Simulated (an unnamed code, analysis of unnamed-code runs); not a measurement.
**Charge state 0 of V_F in NaF (Fm-3m)**

How does the lattice of NaF (Fm-3m) respond to V_F at charge 0, and which states lie at the filling edge? The model is a cell of 54 host atoms with 1 F taken out.

Main program and level: unnamed code; plane-wave PAW DFT, PBEsol; relaxation and single points of a defect supercell.

### Step 1. The structure

The cell holds 53 atoms: 27 Na and 26 F. Its edges and angles: a = 9.817 Å, b = 9.817 Å, c = 9.817 Å, α = 60.0°, β = 60.0°, γ = 60.0°. It derives from NaF (space group Fm-3m). Nearest the centre at fractional (0.500, 0.500, 0.500): Na46 at 2.31 Å, Na50 at 2.31 Å, Na34 at 2.31 Å, Na44 at 2.31 Å, Na28 at 2.31 Å, Na32 at 2.31 Å, F29 at 3.27 Å, F24 at 3.27 Å.

Known beforehand: the electronic dielectric constant, 1.89, and the static one, 5.29, from a response run on this crystal (DFPT, PBEsol) at that run's own cell.

The cell's shortest repeat is 9.8 Å.

The run is spin-polarised, with the moment locked to 1 μB.

### Step 2. Geometry, PBEsol

Each atom starts 0.05 Å or so off its site in a random direction: a symmetric start keeps its symmetry, and would miss off-centre moves and Jahn–Teller distortions. Forces are taken at the zone centre alone. The electron count is odd, so at least one spin is unpaired; this run locks the moment at 1 μB.

q0_M1.relax_smeared/input.yaml reads:

```yaml
crystal:
  lattice:
    - [0.0, 6.94172331, 6.94172331]
    - [6.94172331, 0.0, 6.94172331]
    - [6.94172331, 6.94172331, 0.0]
  atoms:
    - { symbol: Na, position: [0.0, 0.0, 0.0] }
    - { symbol: F, position: [0.16666667, 0.16666667, 0.16666667] }
    - { symbol: Na, position: [0.0, 0.0, 0.33333333] }
    - { symbol: F, position: [0.16666667, 0.16666667, 0.5] }
    - { symbol: Na, position: [0.0, 0.0, 0.66666667] }
    - { symbol: F, position: [0.16666667, 0.16666667, 0.83333333] }
    - { symbol: Na, position: [0.0, 0.33333333, 0.0] }
    - { symbol: F, position: [0.16666667, 0.5, 0.16666667] }
    - { symbol: Na, position: [0.0, 0.33333333, 0.33333333] }
    - { symbol: F, position: [0.16666667, 0.5, 0.5] }
    - { symbol: Na, position: [0.0, 0.33333333, 0.66666667] }
    - { symbol: F, position: [0.16666667, 0.5, 0.83333333] }
    - { symbol: Na, position: [0.0, 0.66666667, 0.0] }
    - { symbol: F, position: [0.16666667, 0.83333333, 0.16666667] }
    - { symbol: Na, position: [0.0, 0.66666667, 0.33333333] }
    - { symbol: F, position: [0.16666667, 0.83333333, 0.5] }
    - { symbol: Na, position: [0.0, 0.66666667, 0.66666667] }
    - { symbol: F, position: [0.16666667, 0.83333333, 0.83333333] }
    - { symbol: Na, position: [0.33333333, 0.0, 0.0] }
    - { symbol: F, position: [0.5, 0.16666667, 0.16666667] }
    - { symbol: Na, position: [0.33333333, 0.0, 0.33333333] }
    - { symbol: F, position: [0.5, 0.16666667, 0.5] }
    - { symbol: Na, position: [0.33333333, 0.0, 0.66666667] }
    - { symbol: F, position: [0.5, 0.16666667, 0.83333333] }
    - { symbol: Na, position: [0.33333333, 0.33333333, 0.0] }
    - { symbol: F, position: [0.5, 0.5, 0.16666667] }
    - { symbol: Na, position: [0.33333333, 0.33333333, 0.33333333] }
    - { symbol: Na, position: [0.33333333, 0.33333333, 0.66666667] }
    - { symbol: F, position: [0.5, 0.5, 0.83333333] }
    - { symbol: Na, position: [0.33333333, 0.66666667, 0.0] }
    - { symbol: F, position: [0.5, 0.83333333, 0.16666667] }
    - { symbol: Na, position: [0.33333333, 0.66666667, 0.33333333] }
    - { symbol: F, position: [0.5, 0.83333333, 0.5] }
    - { symbol: Na, position: [0.33333333, 0.66666667, 0.66666667] }
    - { symbol: F, position: [0.5, 0.83333333, 0.83333333] }
    - { symbol: Na, position: [0.66666667, 0.0, 0.0] }
    - { symbol: F, position: [0.83333333, 0.16666667, 0.16666667] }
    - { symbol: Na, position: [0.66666667, 0.0, 0.33333333] }
    - { symbol: F, position: [0.83333333, 0.16666667, 0.5] }
    - { symbol: Na, position: [0.66666667, 0.0, 0.66666667] }
    - { symbol: F, position: [0.83333333, 0.16666667, 0.83333333] }
    - { symbol: Na, position: [0.66666667, 0.33333333, 0.0] }
    - { symbol: F, position: [0.83333333, 0.5, 0.16666667] }
    - { symbol: Na, position: [0.66666667, 0.33333333, 0.33333333] }
    - { symbol: F, position: [0.83333333, 0.5, 0.5] }
    - { symbol: Na, position: [0.66666667, 0.33333333, 0.66666667] }
    - { symbol: F, position: [0.83333333, 0.5, 0.83333333] }
    - { symbol: Na, position: [0.66666667, 0.66666667, 0.0] }
    - { symbol: F, position: [0.83333333, 0.83333333, 0.16666667] }
    - { symbol: Na, position: [0.66666667, 0.66666667, 0.33333333] }
    - { symbol: F, position: [0.83333333, 0.83333333, 0.5] }
    - { symbol: Na, position: [0.66666667, 0.66666667, 0.66666667] }
    - { symbol: F, position: [0.83333333, 0.83333333, 0.83333333] }
  host:
    repeats: [3, 3, 3]
    atoms:
      - { symbol: Na, position: [0.0, 0.0, 0.0] }
      - { symbol: F, position: [0.5, 0.5, 0.5] }
basis:
  ecutwfc: 420
  xc_grid: 2
hamiltonian:
  xc: pbesol
  pseudopotentials: { kind: paw, paw: { folder: soft_1 }, xc_functional: pbe }
kpoints:
  mp_grid: { grid: [1, 1, 1] }
magnetization:
  spin_polarized: true
  initial_magnetization: 1
  spin_locking: { lock_magnetization: hard }
scf:
  occupations: { method: fermi_dirac, width: 0.01 }
  max_iter: 80
output:
  forces: true
  charged_corrections:
    epsilon: 1.89
    static_epsilon: 5.29
    defect_position: [0.5, 0.5, 0.5]
relax:
  f_tol: 0.01
  max_steps: 80
  random_displacement: { amplitude: 0.05, seed: 2497 }
checkpoint:
  write: "../q0_M1.relax_smeared.run"
  compress: false
  write_wavefunctions: true
  write_every: 100000
```

Run with:

```
dft run input.yaml --threads 4 --pin off --max-ram 7536MiB --backend cpu --events-out ev --progress --plain --runs-dir out
```

Numbers of over 12 decimals in the logs are rounded to 6 here.

Log:

```text
[... repeated set-up lines and file paths are left out, and long positions are rounded to six places ...]
Engine: dft, aarch64-unknown-linux-gnu
Pseudopotentials: kind: paw
Pseudopotential: Na, paw, valence charge 9, recommended cutoff 420 eV (normal), soft_1/Na.paw
Pseudopotential: F, paw, valence charge 7, recommended cutoff 420 eV (normal), soft_1/F.paw
Functional definition: PBEsol
  exchange = pbesol_x
  correlation = pbesol_c
Crystal: 53 atoms, lattice volume = 669.009 Å³
Basis set: ecut = 420 eV, 13107 PW (Γ), exchange–correlation on 144×144×144 points (8 copies of the dense FFT grid, shifted against one another)
Bands: 266, of which v1, the nominal top of the filled ones, is band 213 counted from 1 (212 counted from 0)
Symmetry: 1 space group operations
k-points: 1
Non-local potential: Na, projectors of the file, l = 0: 3, l = 1: 2, l = 2: 1
Non-local potential: F, projectors of the file, l = 0: 2, l = 1: 2, l = 2: 1
PAW form: soft (Blöchl's): semilocal exchange-correlation on the pseudo side does not see the compensation charge
PAW frozen core: Na, regenerated for the run's functional, and the local potential with it (the file was generated under x = pbe(κ = 0.804, μ = 0.219515), c = pbe(β = 0.066725))
PAW frozen core: F, regenerated for the run's functional, and the local potential with it (the file was generated under x = pbe(κ = 0.804, μ = 0.219515), c = pbe(β = 0.066725))
PAW one-centre angular grid: Na, 110 points (default); XC on 64 Gauss nodes
PAW one-centre angular grid: F, 110 points (default); XC on 64 Gauss nodes
Initial density: superposition of atomic densities (chi_scale 0.1, normalization cell, long waves kept (reshape's long-wave potential 0.45 eV rms))
Starting moments: Σ|m| = 1 μB on 53 of 53 sites
Initial wavefunctions: pseudopotential atomic-orbital guess
Functional: x = pbesol(κ = 0.804, μ = 0.123457), c = pbesol(β = 0.046)
SCF iter   1: F=—  HF=-60802.659737 eV  |F-HF|=—  |Δ(HF+E_count)|=         —  Δρ=1.09e-1 (↑1.08e-1 ↓1.09e-1)  dr2=2.30e2  dr2_m=6.16e-2  M=1.000 μB ∫|m|=1.018 μB  β_m=0.30  ethr=3.10e-3  ⟨swp⟩=6.0  Hψ=1954  notcnv=0
preconditioner: auto → Resta (q_TF=auto, 2.530 Å⁻¹)  ε∞=3.1  [insulator: Δε(μ)=0.372 eV  Ē_g=14.201 eV  σ=0.010 eV  W_gap=1.00  n_scr=168 (ndim 8)  ℏωp=20.8 eV  f_vac=0.000  D(μ)=0.00/eV (n_scr^D=0)  ε∞_Penn≈3.1]
spin=Collinear: Resta preconditioning applied to the charge; magnetization (m = ρ↑ − ρ↓) channel mixes plain (no charge-response kernel on spin).
SCF iter   2: F=—  HF=-60741.819210 eV  |F-HF|=—  |Δ(HF+E_count)|=    6.08e1  Δρ=4.20e-2 (↑4.06e-2 ↓4.20e-2)  dr2=3.94e1  dr2_m=3.72e-2  M=1.000 μB ∫|m|=1.015 μB  β_m=0.38  ethr=3.10e-3  ⟨swp⟩=3.0  Hψ=1001  notcnv=0  defer=98
SCF iter   3: F=—  HF=-60728.973825 eV  |F-HF|=—  |Δ(HF+E_count)|=    1.28e1  Δρ=1.72e-2 (↑1.62e-2 ↓1.72e-2)  dr2=7.63e0  dr2_m=1.10e-2  M=1.000 μB ∫|m|=1.012 μB  β_m=0.59  ethr=3.10e-3  ⟨swp⟩=3.0  Hψ=1006  notcnv=0  defer=94
SCF iter   4: F=—  HF=-60726.690551 eV  |F-HF|=—  |Δ(HF+E_count)|=    2.28e0  Δρ=4.85e-3 (↑4.61e-3 ↓4.85e-3)  dr2=4.82e-1  dr2_m=3.32e-4  M=1.000 μB ∫|m|=1.017 μB  β_m=0.69  ethr=1.80e-3  ⟨swp⟩=2.5  Hψ=884  notcnv=0  defer=94
SCF iter   5: F=—  HF=-60726.708286 eV  |F-HF|=—  |Δ(HF+E_count)|=   1.77e-2  Δρ=1.55e-3 (↑1.55e-3 ↓1.55e-3)  dr2=4.10e-2  dr2_m=5.61e-5  M=1.000 μB ∫|m|=1.021 μB  β_m=0.72  ethr=1.13e-4  ⟨swp⟩=3.5  Hψ=796  notcnv=0  defer=90
SCF iter   6: F=—  HF=-60726.726217 eV  |F-HF|=—  |Δ(HF+E_count)|=   1.79e-2  Δρ=7.63e-4 (↑7.48e-4 ↓7.63e-4)  dr2=9.63e-3  dr2_m=1.02e-5  M=1.000 μB ∫|m|=1.022 μB  β_m=0.72  ethr=9.65e-6  ⟨swp⟩=3.5  Hψ=1009  notcnv=0  defer=90
SCF iter   7: F=—  HF=-60726.731042 eV  |F-HF|=—  |Δ(HF+E_count)|=   4.83e-3  Δρ=1.08e-4 (↑1.06e-4 ↓1.08e-4)  dr2=2.91e-4  dr2_m=7.32e-7  M=1.000 μB ∫|m|=1.023 μB  β_m=0.86  ethr=2.27e-6  ⟨swp⟩=2.5  Hψ=618  notcnv=0  defer=90
SCF iter   8: F=—  HF=-60726.732577 eV  |F-HF|=—  |Δ(HF+E_count)|=   1.53e-3  Δρ=4.30e-5 (↑4.28e-5 ↓4.30e-5)  dr2=3.37e-5  dr2_m=4.87e-8  M=1.000 μB ∫|m|=1.023 μB  β_m=0.83  ethr=6.84e-8  ⟨swp⟩=2.0  Hψ=792  notcnv=0  defer=90
SCF iter   9: F=—  HF=-60726.732588 eV  |F-HF|=—  |Δ(HF+E_count)|=   1.10e-5  Δρ=2.37e-5 (↑2.37e-5 ↓2.34e-5)  dr2=9.05e-6  dr2_m=3.69e-9  M=1.000 μB ∫|m|=1.023 μB  β_m=0.71  ethr=7.93e-9  ⟨swp⟩=2.0  Hψ=867  notcnv=0  defer=90
SCF iter  10: F=-60726.732586 eV  HF=-60726.732587 eV  |F-HF|=6.59e-7  |Δ(HF+E_count)|=   1.03e-6  Δρ=3.42e-6 (↑2.89e-6 ↓3.42e-6)  dr2=3.20e-7  dr2_m=3.94e-9  M=1.000 μB ∫|m|=1.023 μB  ethr=5.88e-10  ⟨swp⟩=3.0  Hψ=1314  notcnv=0
SCF 1 converged in 10 iterations: F = -60726.732586 eV  dr2 = 3.20e-7
  greatest PAW one-centre occupation: 0.999 electrons in one spin orbital (limit 2), on the Na atom at site 14 (counted from 0), in its partial waves of l = 0
relax step   1: F+E_penalty+E_count = -60726.73258632 eV  Δ(F+E_penalty+E_count) = +0.000e0 eV  max|allowed force component| = 4.870e-1 eV/Å  Δτ_max = 0.0000 Å  (10 SCF iters, dr2 threshold 2.50e-6 eV, accepted)
[... the SCF cycles and remarks between the steps are left out from here to the last step ...]
relax step   2: F+E_penalty+E_count = -60726.94601247 eV  Δ(F+E_penalty+E_count) = -2.134e-1 eV  max|allowed force component| = 1.819e-1 eV/Å  Δτ_max = 0.0878 Å  (7 SCF iters, dr2 threshold 1.48e-5 eV, accepted)
relax step   3: F+E_penalty+E_count = -60727.04001339 eV  Δ(F+E_penalty+E_count) = -9.400e-2 eV  max|allowed force component| = 1.779e-2 eV/Å  Δτ_max = 0.0435 Å  (6 SCF iters, dr2 threshold 2.07e-6 eV, accepted)
SCF iter   1: F=—  HF=-60727.040304 eV  |F-HF|=—  |Δ(HF+E_count)|=         —  Δρ=3.56e-4 (↑3.47e-4 ↓3.56e-4)  dr2=1.77e-3  dr2_m=1.75e-6  M=1.000 μB ∫|m|=1.029 μB  β_m=0.30  ethr=3.75e-6  ⟨swp⟩=5.0  Hψ=1020  notcnv=0  defer=90
SCF iter   2: F=—  HF=-60727.039905 eV  |F-HF|=—  |Δ(HF+E_count)|=   3.99e-4  Δρ=2.53e-4 (↑2.46e-4 ↓2.53e-4)  dr2=9.02e-4  dr2_m=8.20e-7  M=1.000 μB ∫|m|=1.029 μB  β_m=0.65  ethr=4.16e-7  ⟨swp⟩=1.0  Hψ=612  notcnv=0  defer=90
SCF iter   3: F=—  HF=-60727.039491 eV  |F-HF|=—  |Δ(HF+E_count)|=   4.13e-4  Δρ=1.96e-5 (↑1.92e-5 ↓1.96e-5)  dr2=5.82e-6  dr2_m=1.18e-8  M=1.000 μB ∫|m|=1.029 μB  β_m=0.70  ethr=2.12e-7  ⟨swp⟩=2.5  Hψ=777  notcnv=0  defer=90
SCF iter   4: F=—  HF=-60727.040587 eV  |F-HF|=—  |Δ(HF+E_count)|=   1.10e-3  Δρ=1.11e-5 (↑1.11e-5 ↓1.10e-5)  dr2=1.95e-6  dr2_m=1.69e-9  M=1.000 μB ∫|m|=1.029 μB  β_m=0.66  ethr=1.37e-9  ⟨swp⟩=2.0  Hψ=813  notcnv=0  defer=90
SCF iter   5: F=—  HF=-60727.040587 eV  |F-HF|=—  |Δ(HF+E_count)|=   2.50e-7  Δρ=2.32e-6 (↑2.30e-6 ↓2.32e-6)  dr2=1.38e-7  dr2_m=1.57e-10  M=1.000 μB ∫|m|=1.029 μB  β_m=0.77  ethr=4.58e-10  ⟨swp⟩=2.0  Hψ=813  notcnv=0  defer=90
SCF iter   6: F=-60727.040587 eV  HF=-60727.040587 eV  |F-HF|=2.92e-9  |Δ(HF+E_count)|=   2.93e-8  Δρ=6.43e-7 (↑6.25e-7 ↓6.43e-7)  dr2=6.97e-9  dr2_m=9.36e-12  M=1.000 μB ∫|m|=1.029 μB  ethr=2.35e-11  ⟨swp⟩=3.0  Hψ=1336  notcnv=0
SCF 4 converged in 6 iterations: F = -60727.040587 eV  dr2 = 6.97e-9
relax step   4: F+E_penalty+E_count = -60727.04058712 eV  Δ(F+E_penalty+E_count) = -5.737e-4 eV  max|allowed force component| = 4.795e-4 eV/Å  Δτ_max = 0.0042 Å  (6 SCF iters, accepted)
NSCF: frozen V_eff on 1 k-points
the band table was solved once a step of the walk had ended and its energy, with any forces and stress, was formed, with the checks that follow a solve (1987 applications of the Hamiltonian). They found nothing against the state; [...]
SCF converged after 6 iterations
Stability checked in part: among states of this total moment the steps that led to this state did not find it unstable. No probe was made; neither looks for a lower state of another moment (fixed_total_moment; see scf.lower_state_search)
Magnetization: 1.0000 μB (213.0000 up, 212.0000 down)
Absolute magnetization: 1.0307 μB (∫|ρ↑−ρ↓|, with the PAW one-centre terms)
Spin contamination: 0.0006 ħ² per cell (⟨S²⟩ above its minimum at these occupations)
Per-site moments (μB) at R_I (Å): [(0.000825684, 0.947233), (0.000241917, 0.953528), (0.00135701, 0.953528), [... 50 left out ...]
Free energy (F): -60727.040587 eV
Harris-Foulkes:  -60727.040587 eV  (|F-HF|=2.92e-9)
Internal energy: -60727.040587 eV  (E = F + TS)
E sigma→0 (E₀):  -60727.040587 eV
Fermi energy:    6.088633 (↑ 6.667896, ↓ 3.618905) eV
--- Per-component energies (eV) ---
  E_band       = -6324.719902
  E_kinetic    = 8231.041239
  E_local      = -50133.176204  (includes V_loc(G=0)·N_el)
  E_nonlocal   = 9804.603123
  E_hartree    = 17072.711189
  E_xc         = -2985.724492
  E_vxc        = -3856.545252  (∫ρ·V_xc dr)
  E_paw        = -12799.975921  (= ΣΔE_a)
  E_vpaw       = -4516.086209  (= ΣTr[D̂ρ^β])
  E_aug_tail   = 0.019526  (compensation charges beyond the density's cutoff)
  E_ewald      = -29919.119289
  E_core_change = 2.580242  (= ΣΔE_core)
  E_smearing   = -0.000000  (= −TS)
  E_closure    = -0.000000  (closes the sum)
  Σ components = -60727.040587   (vs F -60727.040587, Δ=0.00e0)
--- Forces (eV/Å), atoms counted from 1 ---
  atom   1  Na     0.00004224    -0.00011529    -0.00000515
  atom   2  F     -0.00004954     0.00002172     0.00003368
  [... 7 atoms left out ...]
  atom  10  F     -0.00005128     0.00021609     0.00023920
  [... 1 atom left out ...]
  atom  12  F     -0.00027882     0.00020383    -0.00013420
  [... 3 atoms left out ...]
  atom  16  F     -0.00045316     0.00007819     0.00014374
  [... 9 atoms left out ...]
  atom  26  F      0.00000109     0.00029769    -0.00008531
  [... 1 atom left out ...]
  atom  28  Na    -0.00019595    -0.00003316    -0.00003138
  [... 3 atoms left out ...]
  atom  32  Na    -0.00008216    -0.00029403     0.00024225
  [... 1 atom left out ...]
  atom  34  Na    -0.00016180    -0.00015630     0.00002319
  [... 9 atoms left out ...]
  atom  44  Na     0.00006735    -0.00027267     0.00012877
  [... 1 atom left out ...]
  atom  46  Na     0.00000975     0.00022762    -0.00021418
  [... 3 atoms left out ...]
  atom  50  Na     0.00043022     0.00035688    -0.00010253
  [... 3 atoms left out ...]
  max |Σ_I F_I| component: 7.72e-5 eV/Å
--- Band table (eV) ---
  k-point 0 ↑: bands = ["-46.0917", "-46.0888", "-46.0887", "-46.0887", [... 258 left out ...] "14.6154", "14.6154", "14.6229", "15.2659"]
  k-point 0 ↓: bands = ["-46.0792", "-46.0763", "-46.0762", "-46.0762", [... 258 left out ...] "14.7006", "14.7006", "14.7007", "15.5228"]
--- Relaxed structure (4 steps of the walk, 4 accepted, 0 SCFs on fresh bases) ---
  F+E_penalty+E_count = -60727.04058712 eV   max|allowed force component| = 4.795e-4 eV/Å
  atoms:
    - { symbol: Na, position: [0.000547, -1.8900277992298586e-5, -9.85403929280301e-6] }
    - { symbol: F, position: [0.167068, 0.166490, 0.166481] }
    [... 7 atoms left out ...]
    - { symbol: F, position: [0.167125, 0.499976, 0.499995] }
    [... 1 atom left out ...]
    - { symbol: F, position: [0.167132, 0.499997, 0.833399] }
    [... 3 atoms left out ...]
    - { symbol: F, position: [0.167119, 0.833398, 0.500005] }
    [... 9 atoms left out ...]
    - { symbol: F, position: [0.500545, 0.499985, 0.166570] }
    [... 1 atom left out ...]
    - { symbol: Na, position: [0.327926, 0.327367, 0.672614] }
    [... 3 atoms left out ...]
    - { symbol: Na, position: [0.327930, 0.672579, 0.327399] }
    [... 1 atom left out ...]
    - { symbol: Na, position: [0.327935, 0.672603, 0.672610] }
    [... 9 atoms left out ...]
    - { symbol: Na, position: [0.673172, 0.327353, 0.327381] }
    [... 1 atom left out ...]
    - { symbol: Na, position: [0.673168, 0.327384, 0.672574] }
    [... 3 atoms left out ...]
    - { symbol: Na, position: [0.673172, 0.672592, 0.327352] }
    [... 3 atoms left out ...]
```

The job ended after 35 s (4 threads of Arm Neoverse V2, shared host; peak memory 1.4 GiB; 2.3 min of CPU time).

Step by step:

| step | energy less that of the first step (eV) | largest force component (eV/Å) |
| --- | --- | --- |
| 1 | 0.0000 | 0.4870 |
| 2 | -0.2134 | 0.1819 |
| 3 | -0.3074 | 0.0178 |
| 4 | -0.3080 | 0.0005 |

The atoms that moved most (Å, from the sites as typed, ahead of the random displacement, the mean shift of all atoms taken out):

| atom | dx | dy | dz | length |
| --- | --- | --- | --- | --- |
| Na34 | 0.083 | 0.000 | 0.000 | 0.083 |
| Na28 | 0.000 | 0.000 | -0.083 | 0.083 |
| Na44 | -0.083 | 0.000 | 0.000 | 0.083 |
| Na50 | 0.000 | 0.000 | 0.083 | 0.083 |
| Na32 | 0.000 | -0.082 | 0.000 | 0.082 |
| Na46 | 0.000 | 0.082 | 0.000 | 0.082 |
| F6 | 0.000 | 0.000 | -0.018 | 0.018 |
| F18 | 0.018 | 0.000 | 0.000 | 0.018 |

The largest force component ends at 0.0005 eV/Å, within the tolerance of 0.01 eV/Å. The energy fell by 0.31 eV, counted from the randomly displaced start.

Neighbours of the ideal centre at the end:

| atom | distance (Å) |
| --- | --- |
| Na32 | 2.393 |
| Na28 | 2.393 |
| Na34 | 2.396 |
| Na44 | 2.397 |
| Na46 | 2.400 |
| Na50 | 2.400 |
| F10 | 3.268 |
| F12 | 3.270 |
| F16 | 3.270 |
| F22 | 3.271 |
| F26 | 3.271 |
| F31 | 3.273 |
| F24 | 3.273 |
| F33 | 3.276 |
| F29 | 3.276 |
| F43 | 3.276 |

[end of part 1 of 2]

[Logs are printed without paths, hosts, clocks, repeated set-up lines and the standing remarks that a program may print on its own settings, such as how far it seeks lower states.]

[Hosts, paths, dates, database ids (printed as entryN), source tags and the programs' standing remarks are cut or masked in the printed files.]

[A defect's name tells the site on which it was built; relaxed atoms can leave that site.]

[For some hosts the program warned that the k-mesh of the response run may be too coarse for force constants and the static dielectric constant; such warnings are not shown here.]
